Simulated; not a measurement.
# Superconducting transition temperature of LuNi₂B₂C from the Allen–Dynes formula, and its dependence on the Coulomb pseudopotential

LuNi₂B₂C is a body-centred tetragonal metal in which Lu–C layers alternate with Ni₂B₂ layers. The 4f shell of lutetium is full, so no local moments break the electron pairs, as they can in the magnetic members of the family. This makes it a good place to ask what transition temperature the electron-phonon coupling alone provides, and how much of the answer depends on the Coulomb pseudopotential $\mu^*$, which is chosen rather than computed. The first attempt below contains an error, which is found and corrected further on.

## From the gap equation to a formula

Just at $T_c$ the gap is vanishingly small and the isotropic Eliashberg equations become linear. At the frequencies $\omega_n=(2n+1)\pi k_BT/\hbar$ they read

$$Z_n\Delta_n=\frac{\pi k_BT}{\hbar}\sum_m\left[\lambda_{nm}-\mu^*\right]\frac{\Delta_m}{|\omega_m|}.$$

The first approximation replaces the attraction by a constant $\lambda$ up to a phonon cut-off $\omega_c$. The repulsion is cut off there too, $\mu^*$ having already been scaled down from the electronic cut-off. The second takes the mass renormalisation at its low-frequency value, $Z=1+\lambda$. With a constant gap the sum is a logarithm, and

$$k_BT_c=\frac{2e^{\gamma}}{\pi}\,\hbar\omega_c\exp\left[-\frac{1+\lambda}{\lambda-\mu^*}\right],$$

where $\gamma$ is Euler's constant. This is the BCS form with the pairing divided by $1+\lambda$.

A real phonon spectrum has no sharp cut-off. McMillan therefore fitted numerical solutions of the full equations:

$$T_c=\frac{\Theta_D}{1.45}\exp\left[-\frac{1.04(1+\lambda)}{\lambda-\mu^*(1+0.62\lambda)}\right].$$

Allen and Dynes replaced the Debye temperature $\Theta_D$ by a mean taken from the coupling spectrum $\alpha^2F(\omega)$ itself,

$$\omega_{log}=\exp\left[\frac{2}{\lambda}\int\frac{\alpha^2F(\omega)}{\omega}\ln\omega\,d\omega\right],\qquad \lambda=2\int\frac{\alpha^2F(\omega)}{\omega}\,d\omega .$$

They also added two fitted factors. The first, $f_1$, restores the growth of $T_c$ as $\sqrt\lambda$ at strong coupling, where the exponential saturates. The second, $f_2$, depends on the shape of the spectrum through $\omega_2$, where $\omega_2^2=(2/\lambda)\int\omega\,\alpha^2F\,d\omega$.

| quantity | symbol | value | unit | origin |
| --- | --- | --- | --- | --- |
| electron-phonon coupling constant | $\lambda$ | 0.9034 | – | computed [1] |
| logarithmic mean phonon energy | $\hbar\omega_{log}$ | 21.87 | meV | computed [1] |
| root of the second moment of the coupling spectrum | $\hbar\omega_2$ | 36.64 | meV | computed [1] |
| Coulomb pseudopotential | $\mu^*$ | 0.1 | – | chosen condition |
| a second value, for the sensitivity | $\mu^*_2$ | 0.13 | – | chosen condition |
| meshes of the full calculation: k mesh of the density; phonon wavevectors solved; fine mesh of the Fermi-surface sums (the scattering mesh) | $\text{meshes}$ | 16×16×16; 4×4×4; 24×24×24 | – | computed [1] |
| size of the change of λ between the two finest scattering meshes | $\delta\lambda$ | 9.4 | % | computed [1] |
| measured transition temperature (used only for the last step): superconducting critical temperature | $T_c^{exp}$ | 16.6 | K | measured [2] |

[1] Computed: unnamed code, DFT PBEsol, scalar-relativistic, plane waves, PAW.

[2] Measured: "Direct observation of a Fermi surface and superconducting gap in LuNi2B2C" (2008, arXiv:0803.0310); literature value quoted from an earlier study.

Constants: $k_B$ = 8.6173×10⁻⁵ eV/K.

## First attempt

With $\omega_{log}$ in the place of $\Theta_D$, the prefactor is

$$\frac{21.87\times10^{-3}\ \text{eV}}{1.45\times8.6173\times10^{-5}\ \text{eV/K}}=175.0\ \text{K}.$$

The denominator of the exponent is

$$D=\lambda-\mu^*(1+0.62\lambda)=0.9034-0.1000\,(1+0.62\times0.9034)=0.7474,$$

and the exponent is

$$x=\frac{1.04\,(1+0.9034)}{0.7474}=2.649.$$

The strong-coupling factor is

$$f_1=\left[1+\left(\frac{\lambda}{2.46(1+3.8\mu^*)}\right)^{3/2}\right]^{1/3}=\left[1+0.2661^{3/2}\right]^{1/3}=1.044.$$

For the shape factor,

$$\Lambda_2=1.82\,(1+6.3\mu^*)\frac{\omega_2}{\omega_{log}}=1.82\,(1+6.3\times0.1000)\,\frac{36.64}{21.87}=4.970,$$

$$f_2=1+\frac{(\omega_2/\omega_{log}-1)\lambda^2}{\lambda^2+\Lambda_2^2}=1+\frac{0.5512}{25.52}=1.022.$$

Together these give

$$T_c=1.044\times1.022\times175.0\ \text{K}\times e^{-2.649}=13.2\ \text{K}.$$

## A check on the prefactor

The new prefactor should also serve the metals for which McMillan's fit already worked. The Debye temperature marks the upper end of a model phonon spectrum, while $\omega_{log}$ is an average that favours low frequencies, so $\hbar\omega_{log}$ lies below $k_B\Theta_D$. Exchanging one for the other at a fixed divisor would lower $T_c$ in all those metals, although the Eliashberg solutions behind the fit have not changed.

The fault is the divisor. The number 1.45 belongs to $\Theta_D$; the smaller energy needs a smaller divisor, and the Allen–Dynes value is 1.2:

$$T_c=f_1f_2\,\frac{\hbar\omega_{log}}{1.2\,k_B}\exp\left[-\frac{1.04(1+\lambda)}{\lambda-\mu^*(1+0.62\lambda)}\right].$$

## Corrected values

The prefactor becomes

$$\frac{21.87\times10^{-3}\ \text{eV}}{1.2\times8.6173\times10^{-5}\ \text{eV/K}}=211.5\ \text{K}.$$

The exponent and the two factors stand as they were, so that

$$T_c=1.044\times1.022\times211.5\ \text{K}\times e^{-2.649}=16.0\ \text{K}.$$

For $\mu^*=0.13$, with $f_1$ and $f_2$ held, the denominator falls to 0.7006 and

$$T_c=1.044\times1.022\times211.5\ \text{K}\times\exp\left[-\frac{1.04\,(1+0.9034)}{0.7006}\right]=13.4\ \text{K}.$$

Raising $\mu^*$ from 0.10 to 0.13 thus costs 2.6 K, about 16 % of $T_c$, or a little under 1 K for each 0.01.

Differentiating the exponent, again with $f_1$ and $f_2$ held, gives the dependence on the coupling:

$$\frac{\partial\ln T_c}{\partial\ln\lambda}=\frac{1.04\,\lambda(1+0.38\mu^*)}{D^2}=\frac{1.04\times0.9034\,(1+0.38\times0.1000)}{0.7474^2}=1.75.$$

Finally, the formula can be solved for the $\mu^*$ that would reproduce the measured 16.6 K:

$$\mu^*_{fit}=\frac{1}{1+0.62\times0.9034}\left[0.9034-\frac{1.04\,(1+0.9034)}{\ln(1.044\times1.022\times211.5/16.6)}\right]=0.093.$$

| step | symbol | value | unit |
| --- | --- | --- | --- |
| prefactor in kelvin | $\omega_{log}/1.2$ | 211.5 | K |
| denominator of the exponent | $D$ | 0.7474 | – |
| exponent | $x$ | 2.649 | – |
| strong-coupling factor | $f_1$ | 1.044 | – |
| scale of the shape factor | $\Lambda_2$ | 4.970 | – |
| shape factor | $f_2$ | 1.022 | – |
| transition temperature | $T_c$ | 16.0 | K |
| the same at the second μ*, factors f₁ and f₂ held | $T_c(\mu^*_2)$ | 13.4 | K |
| logarithmic sensitivity to λ | $\partial\ln T_c/\partial\ln\lambda$ | 1.75 | – |
| μ* that would reproduce the measured value, f₁ and f₂ held | $\mu^*_{fit}$ | 0.093 | – |

## Three references

| quantity | this estimate | held against | unit | estimate less reference |
| --- | --- | --- | --- | --- |
| transition temperature against the isotropic Eliashberg equations | 16.0 | 14.1 (a) | K | +1.90 (+13.5 %) |
| transition temperature against the anisotropic Eliashberg equations | 16.0 | 17.8 (a) | K | −1.80 (−10.1 %) |
| transition temperature | 16.0 | 16.6 (b) | K | −0.60 (−3.6 %) |

(a) Full calculation, as in [1].

(b) Measured, as in [2].

The isotropic Eliashberg solution uses the same spectrum and the same nominal $\mu^*$, and the formula comes out 1.9 K above it. Dividing out $f_1$ and $f_2$ leaves about 15 K, so even without these factors about half of the excess would remain.

The energy at which $\mu^*$ is declared may also play a part. It enters through $1/\mu^*(\omega)=1/\mu^*(\omega')+\ln(\omega'/\omega)$. The numerical solution declares 0.10 at $\hbar\omega_2$. If the formula's 0.10 is instead understood at the top of the phonon spectrum, which the light boron and carbon atoms push well above $\hbar\omega_2$, it stands for a weaker repulsion. A factor $e$ between the two energies turns 0.10 into about 0.09, worth a little under 1 K in the right direction. This does not settle the cause. The formula's relative excess over the isotropic solution does grow as $\mu^*$ is raised, but an error in the fitted dependence on $\mu^*$ could produce the same trend. Moreover, at the largest $\mu^*$ in the full calculation the same factor $e$ would lift the isotropic solution above the formula. The conversion therefore does not explain the excess over the whole range, and its origin remains open.

Resolving the pairing over the Fermi surface accounts for most of the rise in the Eliashberg result from 14.1 to 17.8 K. A smaller part arises because the first solution is restricted to the Fermi surface and the second covers the full electronic bandwidth. The formula leaves out both gains, 3.7 K together, and its own excess makes up about half of them. The closeness to the measured value, which the cited study quotes from earlier work, therefore rests on partly cancelling errors and on the choice of $\mu^*$. It also rests on a coupling constant that is not converged: the last change of scattering mesh moves $T_c$ by far more than the 0.6 K between estimate and measurement, as the final section shows. The two Eliashberg temperatures are built on the same unconverged coupling. All computed values, furthermore, belong to one crystal cell, and no calculation at the measured lattice constants is included. The agreement is thus no test of the computed coupling, and 0.093 is an adjusted parameter, not a determination of the Coulomb repulsion.

The formula is made for isotropic, single-band, harmonic metals. In LuNi₂B₂C its clearest failing is that it neglects the marked anisotropy of the pairing.

## The limiting input

The coupling constant limits the accuracy. Near the present values $T_c$ grows as $\lambda^{1.75}$ at fixed $\omega_{log}$ and $\mu^*$. Between the two finest scattering meshes $\lambda$ still changes by 9.4 %, which moves $T_c$ by about 16 %, or 2.6 K, as much as the whole step in $\mu^*$ from 0.10 to 0.13. This is the size of the last step, not a bound on the error. The coupling rose at that refinement and, more strongly, at the one before it, which started from a still coarser mesh. As far as the mesh is concerned, 16.0 K is therefore more likely too low than too high, by an amount that the three meshes do not fix.

The coupling also depends strongly on where the Fermi level lies. Shifting the level by up to the highest phonon energy, with states and phonons unchanged, can move $\lambda$ by more than the last mesh step, upwards as well as downwards. A modest error in the computed bands could thus matter more than the mesh. Neither the set of phonon wavevectors nor the cell volume is varied here. The 16.0 K is what the formula gives for the tabulated inputs, and no total uncertainty can be attached to it.

Wall times in the study that this comes from, which may hold more runs than are used here (PBEsol, LuNi2B2C, 6 atoms, cutoff 420 eV), all on 1 × NVIDIA GB200 (shared by up to 2 runs) with 16 threads of Arm Neoverse V2, shared host:

| run | k-mesh | q-mesh | dense mesh | wall time |
| --- | --- | --- | --- | --- |
| cell relaxation | 10×10×10 | – | – | 18 s |
| cell relaxation | 12×12×12 | – | – | 12 s |
| DFPT phonons and electron-phonon coupling | 16×16×16 | 4×4×4 | 24×24×24 | 9.8 min |

[Starting structures of one or more of these runs were taken from the Materials Project.]
